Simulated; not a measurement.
# TiPt (Pm-3m): following an unstable mode

Which phase does TiPt (Pm-3m) fall into along its unstable mode, and how much energy does it gain?

Method: DFT PBEsol, scalar-relativistic, plane waves, PAW; PAW set soft_1.

## (1) Set-up

The structure is cubic, space group Pm-3m (No. 221). The conventional cell has a = 3.140 Å, b = 3.140 Å, c = 3.140 Å, α = 90.00°, β = 90.00°, γ = 90.00°. Ti has 8 Pt at 2.72 Å nearest. Pt has 8 Ti at 2.72 Å nearest. Farther neighbours are not listed.

## (2) Response at finite wavevector

The cell comes from relaxations at this level that are not shown. Stability and thermal properties need the whole zone. Linear response on a 4×4×4 q mesh gives force constants as far as a supercell of that size would.

input.yaml

```yaml
crystal:
  lattice:
    - [3.1398317154, 0.0, 0.0]
    - [0.0, 3.1398317154, 0.0]
    - [0.0, 0.0, 3.1398317154]
  atoms:
    - { symbol: Ti, position: [0.5, 0.5, 0.5] }
    - { symbol: Pt, position: [0.0, 0.0, 0.0] }
kpoints:
  mp_grid: { grid: [16, 16, 16] }
hamiltonian:
  xc: pbesol
  pseudopotentials: { kind: paw, paw: { folder: soft_1 }, xc_functional: pbe }
scf:
  occupations: { method: methfessel_paxton, width: 0.2 }
output:
  eigenvalues: true
phonons:
  method: dfpt
  qmesh: [4, 4, 4]
  temperatures: { t_max: 1000, t_step: 50 }
  qpath:
    path:
      - [[0.0, 0.0, 0.0], [0.0, 0.5, 0.0], [0.5, 0.5, 0.0], [0.0, 0.0, 0.0], [0.5, 0.5, 0.5], [0.0, 0.5, 0.0]]
      - [[0.5, 0.5, 0.5], [0.5, 0.5, 0.0]]
    npoints: 10
```

Started as:

```console
dft run input.yaml --threads 4 --pin off --max-ram 10240MiB --backend cpu --events-out ev --progress --plain --runs-dir out
```

Numbers of over 12 decimals in the logs are rounded to 6 here.

What it wrote:

```text
Engine: dft, aarch64-unknown-linux-gnu
Pseudopotentials: kind: paw
Pseudopotential: Ti, paw, valence charge 12, recommended cutoff 420 eV (normal), soft_1/Ti.paw
Pseudopotential: Pt, paw, valence charge 18, recommended cutoff 420 eV (normal), soft_1/Pt.paw
Functional definition: PBEsol
  exchange = pbesol_x
  correlation = pbesol_c
Crystal: 2 atoms, lattice volume = 30.954 Å³
Basis set: ecut = 420 eV, 619 PW (Γ), exchange–correlation on 48×48×48 points (8 copies of the dense FFT grid, shifted against one another)
Bands: 19, of which v1, the nominal top of the filled ones, is band 15 counted from 1 (14 counted from 0)
Symmetry: 48 space group operations
k-points: 165 of 4096
Non-local potential: Ti, projectors of the file, l = 0: 3, l = 1: 2, l = 2: 3, l = 3: 1
Non-local potential: Pt, projectors of the file, l = 0: 3, l = 1: 2, l = 2: 2, l = 3: 1
PAW form: soft (Blöchl's): semilocal exchange-correlation on the pseudo side does not see the compensation charge
PAW frozen core: Ti, regenerated for the run's functional, and the local potential with it (the file was generated under x = pbe(κ = 0.804, μ = 0.219515), c = pbe(β = 0.066725))
PAW frozen core: Pt, regenerated for the run's functional, and the local potential with it (the file was generated under x = pbe(κ = 0.804, μ = 0.219515), c = pbe(β = 0.066725))
PAW one-centre angular grid: Ti, 590 points (default); XC on 64 Gauss nodes
PAW one-centre angular grid: Pt, 590 points (default); XC on 64 Gauss nodes
Initial density: superposition of atomic densities (chi_scale 0.1, normalization cell, long waves kept (reshape's long-wave potential 0.00 eV rms))
Initial wavefunctions: pseudopotential atomic-orbital guess
Functional: x = pbesol(κ = 0.804, μ = 0.123457), c = pbesol(β = 0.046)
SCF iter   1: F=—  HF=-14866.650300 eV  |F-HF|=—  |Δ(HF+E_count)|=         —  Δρ=3.51e-1  dr2=6.68e1  ethr=3.10e-3  ⟨swp⟩=4.5  Hψ=25430  notcnv=0
automatic band count: the SCF goes on with 23 bands, as 19 were too few: they end inside the smearing window of the response
preconditioner: auto → none  [metal: Δε(μ)=0.003 eV  Ē_g=8.199 eV  σ=0.200 eV  W_gap=0.01  n_scr=6 (ndim 8)  ℏωp=25.0 eV  f_vac=0.000  D(μ)=3.45/eV (n_scr^D=56)  sad-step TF]
SCF iter   2: F=—  HF=-14863.866012 eV  |F-HF|=—  |Δ(HF+E_count)|=    2.78e0  S|Δr|=    0.00e0  Δρ=2.72e-1  dr2=4.10e1  ethr=3.10e-3  ⟨swp⟩=2.3  Hψ=7362  notcnv=0  defer=214
SCF iter   3: F=—  HF=-14860.885775 eV  |F-HF|=—  |Δ(HF+E_count)|=    2.98e0  S|Δr|=    0.00e0  Δρ=3.55e-2  dr2=1.83e-1  ethr=3.10e-3  ⟨swp⟩=2.7  Hψ=6474  notcnv=0  defer=211
SCF iter   4: F=—  HF=-14860.860418 eV  |F-HF|=—  |Δ(HF+E_count)|=   2.54e-2  S|Δr|=    0.00e0  Δρ=8.41e-3  dr2=3.04e-2  ethr=6.10e-4  ⟨swp⟩=2.0  Hψ=5717  notcnv=0  defer=196
SCF iter   5: F=—  HF=-14860.857008 eV  |F-HF|=—  |Δ(HF+E_count)|=   3.41e-3  S|Δr|=    0.00e0  Δρ=3.53e-3  dr2=5.72e-3  ethr=1.01e-4  ⟨swp⟩=1.2  Hψ=3601  notcnv=0  defer=196
SCF iter   6: F=—  HF=-14860.856373 eV  |F-HF|=—  |Δ(HF+E_count)|=   6.34e-4  S|Δr|=    0.00e0  Δρ=1.21e-3  dr2=7.42e-4  ethr=1.91e-5  ⟨swp⟩=1.0  Hψ=3563  notcnv=0  defer=196
SCF iter   7: F=—  HF=-14860.856283 eV  |F-HF|=—  |Δ(HF+E_count)|=   9.06e-5  S|Δr|=    0.00e0  Δρ=2.42e-4  dr2=2.70e-5  ethr=2.47e-6  ⟨swp⟩=1.3  Hψ=3614  notcnv=0  defer=196
SCF iter   8: F=—  HF=-14860.856282 eV  |F-HF|=—  |Δ(HF+E_count)|=   5.75e-7  S|Δr|=    0.00e0  Δρ=3.81e-5  dr2=7.88e-7  ethr=8.99e-8  ⟨swp⟩=1.3  Hψ=3719  notcnv=0  defer=196
SCF iter   9: F=—  HF=-14860.856283 eV  |F-HF|=—  |Δ(HF+E_count)|=   5.06e-7  S|Δr|=    0.00e0  Δρ=2.06e-6  dr2=1.91e-9  ethr=2.63e-9  ⟨swp⟩=1.6  Hψ=3776  notcnv=0  defer=196
SCF iter  10: F=—  HF=-14860.856283 eV  |F-HF|=—  |Δ(HF+E_count)|=  8.29e-10  S|Δr|=    0.00e0  Δρ=4.47e-7  dr2=8.86e-11  ethr=6.38e-12  ⟨swp⟩=2.0  Hψ=4855  notcnv=0  defer=196
SCF iter  11: F=-14860.856283 eV  HF=-14860.856283 eV  |F-HF|=5.46e-12  |Δ(HF+E_count)|=  1.46e-11  S|Δr|=    0.00e0  Δρ=5.88e-8  dr2=1.48e-12  ethr=1.00e-12  ⟨swp⟩=10.0  Hψ=16658  notcnv=0
SCF 1 converged in 11 iterations: F = -14860.856283 eV  dr2 = 1.48e-12
  greatest PAW one-centre occupation: 1.000 electrons in one spin orbital (limit 2), on the Pt atom at site 1 (counted from 0), in its partial waves of l = 0
Initial density: read from a saved state, or passed on in memory by an earlier SCF of this step, an earlier step, the calling program or the single point that the run made first
iter 1 solved again at ethr=6.15e-9 eV; its pass at ethr=3.10e-3 eV (dr2=1.84e-6 eV) is discarded
SCF iter   1: F=—  HF=-14860.856283 eV  |F-HF|=—  |Δ(HF+E_count)|=         —  Δρ=4.56e-7  dr2=1.06e-10  ethr=6.15e-9  ⟨swp⟩=3.6  Hψ=22606  notcnv=0
preconditioner: auto → none  [metal: Δε(μ)=0.015 eV  Ē_g=5.116 eV  σ=0.200 eV  W_gap=0.06  n_scr=6 (ndim 8)  ℏωp=25.0 eV  f_vac=0.000  D(μ)=2.86/eV (n_scr^D=32)]
SCF iter   2: F=—  HF=-14860.856283 eV  |F-HF|=—  |Δ(HF+E_count)|=   4.86e-8  S|Δr|=    0.00e0  Δρ=2.69e-7  dr2=3.58e-11  ethr=1.00e-12  ⟨swp⟩=2.3  Hψ=5727  notcnv=0
SCF iter   3: F=—  HF=-14860.856283 eV  |F-HF|=—  |Δ(HF+E_count)|=  1.09e-11  S|Δr|=    0.00e0  Δρ=1.42e-7  dr2=1.03e-11  ethr=1.00e-12  ⟨swp⟩=1.0  Hψ=3135  notcnv=0
SCF iter   4: F=-14860.856283 eV  HF=-14860.856283 eV  |F-HF|=7.28e-12  |Δ(HF+E_count)|=  3.64e-12  S|Δr|=    0.00e0  Δρ=1.01e-7  dr2=5.34e-12  ethr=1.00e-12  ⟨swp⟩=1.1  Hψ=3842  notcnv=0
SCF 2 converged in 4 iterations: F = -14860.856283 eV  dr2 = 5.34e-12
phonons: the bands overlap, so this run is a metal and interpolates without the dipole-dipole term. If the crystal is really an insulator or semiconductor, its LO-TO splitting is missing
NSCF: frozen V_eff on 165 k-points
WARN: eigensolver did not converge in 7 slots of this pass, the one above among them; of largest residual over every band (k=45): 1 band(s) unlocked (lowest unlocked band 22, counted from 0; max residual 1.44e-4 eV among the unlocked bands, 1.44e-4 eV over every band); of lowest unlocked band (k=1): band 22
NSCF: frozen V_eff on 405 k-points
DFPT response loops at q = (0, 0, 0) (fractional): preconditioner auto → Kerker (q_TF=auto, 2.714 Å⁻¹) (partly filled bands, converged f_vac=0.000); β = 1.00, the filter's whole step (`scf.mixing.beta` (0.50) is not read by the response loops under this deck's `scf.mixing.preconditioner`; to damp them name `kerker` or `kerker_dos`, under which they read `scf.mixing.beta`, and type it under 1.00, their step now; both keys bind the ground state too); Broyden in place of MSR1
NSCF: frozen V_eff on 2592 k-points
DFPT response loops at q = (0, 0, 0.25) (fractional): mixed as the last ones told, above
NSCF: frozen V_eff on 1458 k-points
DFPT response loops at q = (0, 0, -0.5) (fractional): mixed as the last ones told, above
NSCF: frozen V_eff on 4608 k-points
DFPT response loops at q = (0, 0.25, 0.25) (fractional): mixed as the last ones told, above
NSCF: frozen V_eff on 2592 k-points
DFPT response loops at q = (0, 0.25, -0.5) (fractional): mixed as the last ones told, above
NSCF: frozen V_eff on 1458 k-points
DFPT response loops at q = (0, -0.5, -0.5) (fractional): mixed as the last ones told, above
NSCF: frozen V_eff on 4352 k-points
DFPT response loops at q = (0.25, 0.25, 0.25) (fractional): mixed as the last ones told, above
NSCF: frozen V_eff on 4608 k-points
DFPT response loops at q = (0.25, 0.25, -0.5) (fractional): mixed as the last ones told, above
NSCF: frozen V_eff on 2592 k-points
DFPT response loops at q = (0.25, -0.5, -0.5) (fractional): mixed as the last ones told, above
NSCF: frozen V_eff on 810 k-points
DFPT response loops at q = (-0.5, -0.5, -0.5) (fractional): mixed as the last ones told, above
SCF converged after 11 iterations
Stability not checked: this state was not tested for a lower state beside it, because cold or Methfessel-Paxton smearing, or corrected tetrahedra, fill the levels in a way that the test cannot read (fill_not_monotonic; see scf.lower_state_search)
Free energy (F): -14860.856283 eV
Harris-Foulkes:  -14860.856283 eV  (|F-HF|=5.46e-12)
Internal energy: -14860.856786 eV  (E = F + TS)
E sigma→0 (E₀):  -14860.856408 eV
Entropy (-TS):   0.000503 eV (0.252 meV/atom)
Fermi energy:    19.307281 eV
--- Per-component energies (eV) ---
  E_band       = -307.282002
  E_kinetic    = 877.951078
  E_local      = -2373.251805  (includes V_loc(G=0)·N_el)
  E_nonlocal   = 268.044705
  E_hartree    = 915.798376
  E_xc         = -347.510174
  E_vxc        = -417.529479  (∫ρ·V_xc dr)
  E_paw        = -10363.065210  (= ΣΔE_a)
  E_vpaw       = -494.094161  (= ΣTr[D̂ρ^β])
  E_aug_tail   = 0.000952  (compensation charges beyond the density's cutoff)
  E_ewald      = -3839.251124
  E_core_change = 0.426416  (= ΣΔE_core)
  E_smearing   = 0.000503  (= −TS)
  E_closure    = 0.000000  (closes the sum)
  Σ components = -14860.856283   (vs F -14860.856283, Δ=0.00e0)
--- Band table (eV; the first three rows and the last of 165) ---
  k-point 0: bands = [... 11 lower, 16.1701, 16.1701, 16.1701, 19.9600, 19.9600, 21.6631, 21.6631, 21.6631, ... 4 higher]
  k-point 1: bands = [... 11 lower, 16.1529, 16.1529, 16.1893, 19.8997, 19.9804, 21.5261, 21.5261, 21.6301, ... 4 higher]
  k-point 2: bands = [... 11 lower, 16.1045, 16.1045, 16.2453, 19.7257, 20.0330, 21.1813, 21.1813, 21.5350, ... 4 higher]
  k-point 164: bands = [... 11 lower, 17.1977, 17.1977, 17.1977, 17.8454, 17.8454, 21.6340, 21.6340, 23.4081, ... 4 higher]
--- Phonons (Γ-DFPT): 2 representative perturbations + reference (Σ response iterations 6) ---
  ASR residual: 6.612e-5 → 0.000e0 eV/Å²; symmetrization residual: 7.091e-6 eV/Å²
  ASR residual per site (eV/Å²): 2.05e-6 6.61e-5
  Γ frequencies (cm⁻¹): 0.00 0.00 0.00 148.93 148.93 148.93
--- Phonons (arbitrary-q DFPT): 10 irreducible q on the 4×4×4 mesh ---
  q = [0.0000, 0.0000, 0.0000] (star 1, of the zone-centre solve; hermiticity 4.52e-6, symmetrization 3.39e-12): -0.00 -0.00 0.00 148.93 148.93 148.93
  q = [0.0000, 0.0000, 0.2500] (star 6, 4 solved perturbations in 4032 linear systems a pass and spin channel, the states on 1296 of 4096 k-point pairs; hermiticity 1.93e-6, symmetrization 2.04e-12): 33.97 33.97 46.07 165.97 165.97 186.71
  q = [0.0000, 0.0000, -0.5000] (star 3, 4 solved perturbations in 2268 linear systems a pass and spin channel, the states on 729 of 4096 k-point pairs; hermiticity 9.51e-14, symmetrization 1.89e-13): 40.58 40.58 42.71 179.72 179.72 244.62
  q = [0.0000, 0.2500, 0.2500] (star 12, 4 solved perturbations in 7056 linear systems a pass and spin channel, the states on 2304 of 4096 k-point pairs; hermiticity 1.96e-6, symmetrization 2.35e-13): -79.15 -65.61 -1.67 157.15 177.64 196.83
  q = [0.0000, 0.2500, -0.5000] (star 12, 6 solved perturbations on 1296 of 4096 k-point pairs; hermiticity 1.31e-6, symmetrization 4.32e-14): -84.57 -76.58 -35.73 173.55 202.85 244.56
  q = [0.0000, -0.5000, -0.5000] (star 3, 4 solved perturbations in 2268 linear systems a pass and spin channel, the states on 729 of 4096 k-point pairs; hermiticity 1.61e-6, symmetrization 2.48e-13): -108.83 -108.83 -76.16 160.05 232.98 232.98
  q = [0.2500, 0.2500, 0.2500] (star 8, 2 solved perturbations on 2176 of 4096 k-point pairs; hermiticity 1.43e-6, symmetrization 4.10e-13): -102.95 -58.72 -58.72 180.46 180.46 188.68
  q = [0.2500, 0.2500, -0.5000] (star 12, 4 solved perturbations in 7056 linear systems a pass and spin channel, the states on 2304 of 4096 k-point pairs; hermiticity 1.56e-6, symmetrization 1.00e-12): -95.97 -83.55 -54.08 174.89 192.73 236.60
  q = [0.2500, -0.5000, -0.5000] (star 6, 4 solved perturbations in 4032 linear systems a pass and spin channel, the states on 1296 of 4096 k-point pairs; hermiticity 1.80e-6, symmetrization 2.72e-13): -81.16 -81.16 -65.22 173.10 231.80 231.80
  q = [-0.5000, -0.5000, -0.5000] (star 1, 2 solved perturbations on 405 of 4096 k-point pairs; hermiticity 1.23e-13, symmetrization 2.81e-12): -45.40 -45.40 -45.40 221.45 221.45 221.45
  sum rule: each row above includes the acoustic sum rule's correction from the zone centre's row sums; it moved no ω² by more than (0.30 cm⁻¹)²
  mesh force constants: q→R imaginary residual 5.11e-18; ASR residual 6.612e-5 → 0.000e0 eV/Å²; symmetrization residual 3.553e-15 eV/Å²
  interpolated dispersion: 62 rows × 6 modes
  density of states and harmonic sums: on the 20×20×20 q-mesh, interpolated from the force constants of a 4×4×4 supercell (no non-analytic term)
  largest difference from the sums on the solved wave vectors: F 5.13e-3 eV, S 9.23e-6 and C_V 2.41e-6 eV/K
  zero-point energy: 0.036765 eV/cell   skipped modes (ω ≤ 0): 714, of them read as no rigid motion or as one in doubt: 711 (2.606e0 modes/cell left out, lowest -108.83 cm⁻¹)   left out of the sums: 4.34e-1 of the cell's modes: C_V's classical limit lies that fraction below 3 k_B per atom; for a crystal, a wire or a layer, F and S can be off by more, and a phonons.interpolated_qmesh denser along its periods is the remedy for the sampling
```

Run time: 9 min. Hardware: 4 threads of Arm Neoverse V2, shared host; peak memory 3.7 GiB.

Numbers from this step:

| Item | Value |
| --- | --- |
| volume per atom | 15.48 Å³ |
| gap on the k-mesh | 0 eV |
| sum-rule residual before enforcement | 6.61e-5 eV/Å² |
| lowest frequency on the path | -108.8 cm⁻¹ |
| point group | m-3m |
| highest frequency on the path or at a solved wavevector | 246.2 cm⁻¹ |
| highest optical mode at the zone centre (no LO-TO term) | 148.9 cm⁻¹ |
| lowest optical zone-centre mode | 148.9 cm⁻¹ |
| lowest mode on the q mesh (acoustic modes at Γ apart) | -108.8 cm⁻¹ |

Frequencies (cm⁻¹) solved at each irreducible wavevector; negative means imaginary. Frequencies by wavevector, by row:

| q in reciprocal lattice units | star | mode 1 | mode 2 | mode 3 | mode 4 | mode 5 | mode 6 |
| --- | --- | --- | --- | --- | --- | --- | --- |
| 0 0 0 | 1 | 0 | 0 | 0 | 148.9 | 148.9 | 148.9 |
| 0 0 0.25 | 6 | 34 | 34 | 46.1 | 166 | 166 | 186.7 |
| 0 0 -0.5 | 3 | 40.6 | 40.6 | 42.7 | 179.7 | 179.7 | 244.6 |
| 0 0.25 0.25 | 12 | -79.2 | -65.6 | -1.7 | 157.2 | 177.6 | 196.8 |
| 0 0.25 -0.5 | 12 | -84.6 | -76.6 | -35.7 | 173.6 | 202.8 | 244.6 |
| 0 -0.5 -0.5 | 3 | -108.8 | -108.8 | -76.2 | 160.1 | 233 | 233 |
| 0.25 0.25 0.25 | 8 | -103 | -58.7 | -58.7 | 180.5 | 180.5 | 188.7 |
| 0.25 0.25 -0.5 | 12 | -96 | -83.5 | -54.1 | 174.9 | 192.7 | 236.6 |
| 0.25 -0.5 -0.5 | 6 | -81.2 | -81.2 | -65.2 | 173.1 | 231.8 | 231.8 |
| -0.5 -0.5 -0.5 | 1 | -45.4 | -45.4 | -45.4 | 221.4 | 221.4 | 221.4 |

Interpolated from a 4×4×4 q mesh. Phonon branches along the path, in cm⁻¹:

```
    point  branch 1  branch 2  branch 3  branch 4  branch 5  branch 6
        Γ         0         0         0       149       149       149
  halfway        34        34        46       166       166       187
        X        41        41        43       180       180       245
  halfway       -85       -77       -36       174       203       245
        M      -109      -109       -76       160       233       233
  halfway       -79       -66        -2       157       178       197
        Γ         0         0         0       149       149       149
  halfway      -103       -59       -59       180       180       189
        R       -45       -45       -45       222       222       222
  halfway       -96       -84       -54       175       193       237
        X        41        41        43       180       180       245
jump to R       -45       -45       -45       222       222       222
  halfway       -81       -81       -65       173       232       232
        M      -109      -109       -76       160       233       233
```

The phonon branches as a text plot (rows in cm⁻¹):

```
    239 |      ***********                         *******   ****
    224 |     *      ** ***                 *******       ***
    209 |    *      *     ***              **    **
    194 |         **       ***          ****      ****     *
    180 |   * ******         **        **          *******  **
    165 |  ***      ********* **     ***                      ***
    150 |***                 ********
    135 |
    120 |
    106 |
     91 |
     76 |
     61 |
     47 |  *******             **  **                    *
     32 | *****  **           ** *                      *
     17 |**                     **                     *
      2 |                    *    *
    -13 |          *             * *
    -27 |                  ** *     ***               **
    -42 |         *             *    **      ****    * *  *
    -57 |         ****   **    *       *******  ***** *    **
    -72 |          *  ***    **             *     *  **     *****
    -87 |           *     ***          *   *       ***       *
   -101 |           *******             ***         *         ***
         Γ      X      M          Γ            R        X|R     M
```

Symmetry leaves 10 wavevectors to solve. The lowest mode among them, the acoustic zeros apart, lies at q = (0, -0.5, -0.5) and is imaginary, 108.8i cm⁻¹, so the energy falls along it.

## (3) The mode frozen in, largest atomic shift 0 Å

The mode followed lies at q = (0, -0.5, -0.5) with frequency 108.8i cm⁻¹ and is 2-fold degenerate, the softest among the wavevectors solved. At small amplitude the distorted cell has space group no. 65 by a symmetry search on the positions. The undistorted cell that holds it gives the zero of energy on the same k mesh.

System of this step: TiPt. Symmetry: Pm-3m, No. 221, cubic system. The conventional cell has a = 3.140 Å, b = 3.140 Å, c = 3.140 Å, α = 90.00°, β = 90.00°, γ = 90.00°. Nearest to Ti lie 8 Pt at 2.72 Å. Pt has 8 Ti at 2.72 Å nearest. Farther neighbours are not listed.

input.yaml, the sections that differ from step 2:

```yaml
crystal:
  lattice:
    - [-3.1398317154, 0.0, 0.0]
    - [0.0, -3.1398317154, -3.1398317154]
    - [0.0, -3.1398317154, 3.1398317154]
  atoms:
    - { symbol: Ti, position: [0.5, 0.0, 0.5] }
    - { symbol: Ti, position: [0.5, 0.5, 0.0] }
    - { symbol: Pt, position: [0.0, 0.5, 0.5] }
    - { symbol: Pt, position: [0.0, 1.0, 1.0] }
kpoints:
  mp_grid: { grid: [14, 10, 10] }
output:
  forces: true
  stress: true
  eigenvalues: true
# hamiltonian, scf: as in step 2
# phonons: removed
```

What it wrote:

```text
[...]
Crystal: 4 atoms, lattice volume = 61.908 Å³
Basis set: ecut = 420 eV, 1243 PW (Γ), exchange–correlation on 48×60×60 points (8 copies of the dense FFT grid, shifted against one another)
Bands: 36, of which v1, the nominal top of the filled ones, is band 30 counted from 1 (29 counted from 0)
Symmetry: 32 space group operations
[...]
k-points: 168 of 1400
[...]
k-point 0: bands = [... 26 lower, 17.7757, 18.4185, 19.3001, 19.3001, 19.9602, 19.9612, 20.3798, 21.5668, ... 8 higher]
  k-point 1: bands = [... 26 lower, 17.4339, 18.0654, 19.3194, 19.5289, 19.9108, 19.9621, 20.3118, 21.4504, ... 8 higher]
  k-point 2: bands = [... 26 lower, 16.7690, 17.2851, 19.2934, 19.7876, 19.8335, 19.9659, 20.1282, 20.9574, ... 8 higher]
  k-point 167: bands = [... 26 lower, 18.4190, 18.4190, 19.2978, 19.2978, 19.3010, 19.3010, 20.3795, 20.3795, ... 8 higher]
[key lines of the parts left out:]
SCF converged after 9 iterations
Free energy (F): -29721.715675 eV
Fermi energy:    19.311172 eV
P = ⅓ Tr σ = -0.0354 GPa (-0.354 kbar)
```

The job ended after 5.7 s (4 threads; peak memory 0.59 GiB).

This step gave:

* pressure: -0.03539 GPa
* energy from the undistorted cell: 0 meV/atom

The run ends at a pressure of -0.04 GPa.

[end of part 1 of 3]

[Logs are printed without paths, hosts, clocks, repeated set-up lines and the standing remarks that a program may print on its own settings, such as how far it seeks lower states.]

[Hosts, paths, dates, database ids (printed as entryN), source tags and the programs' standing remarks are cut or masked in the printed files.]
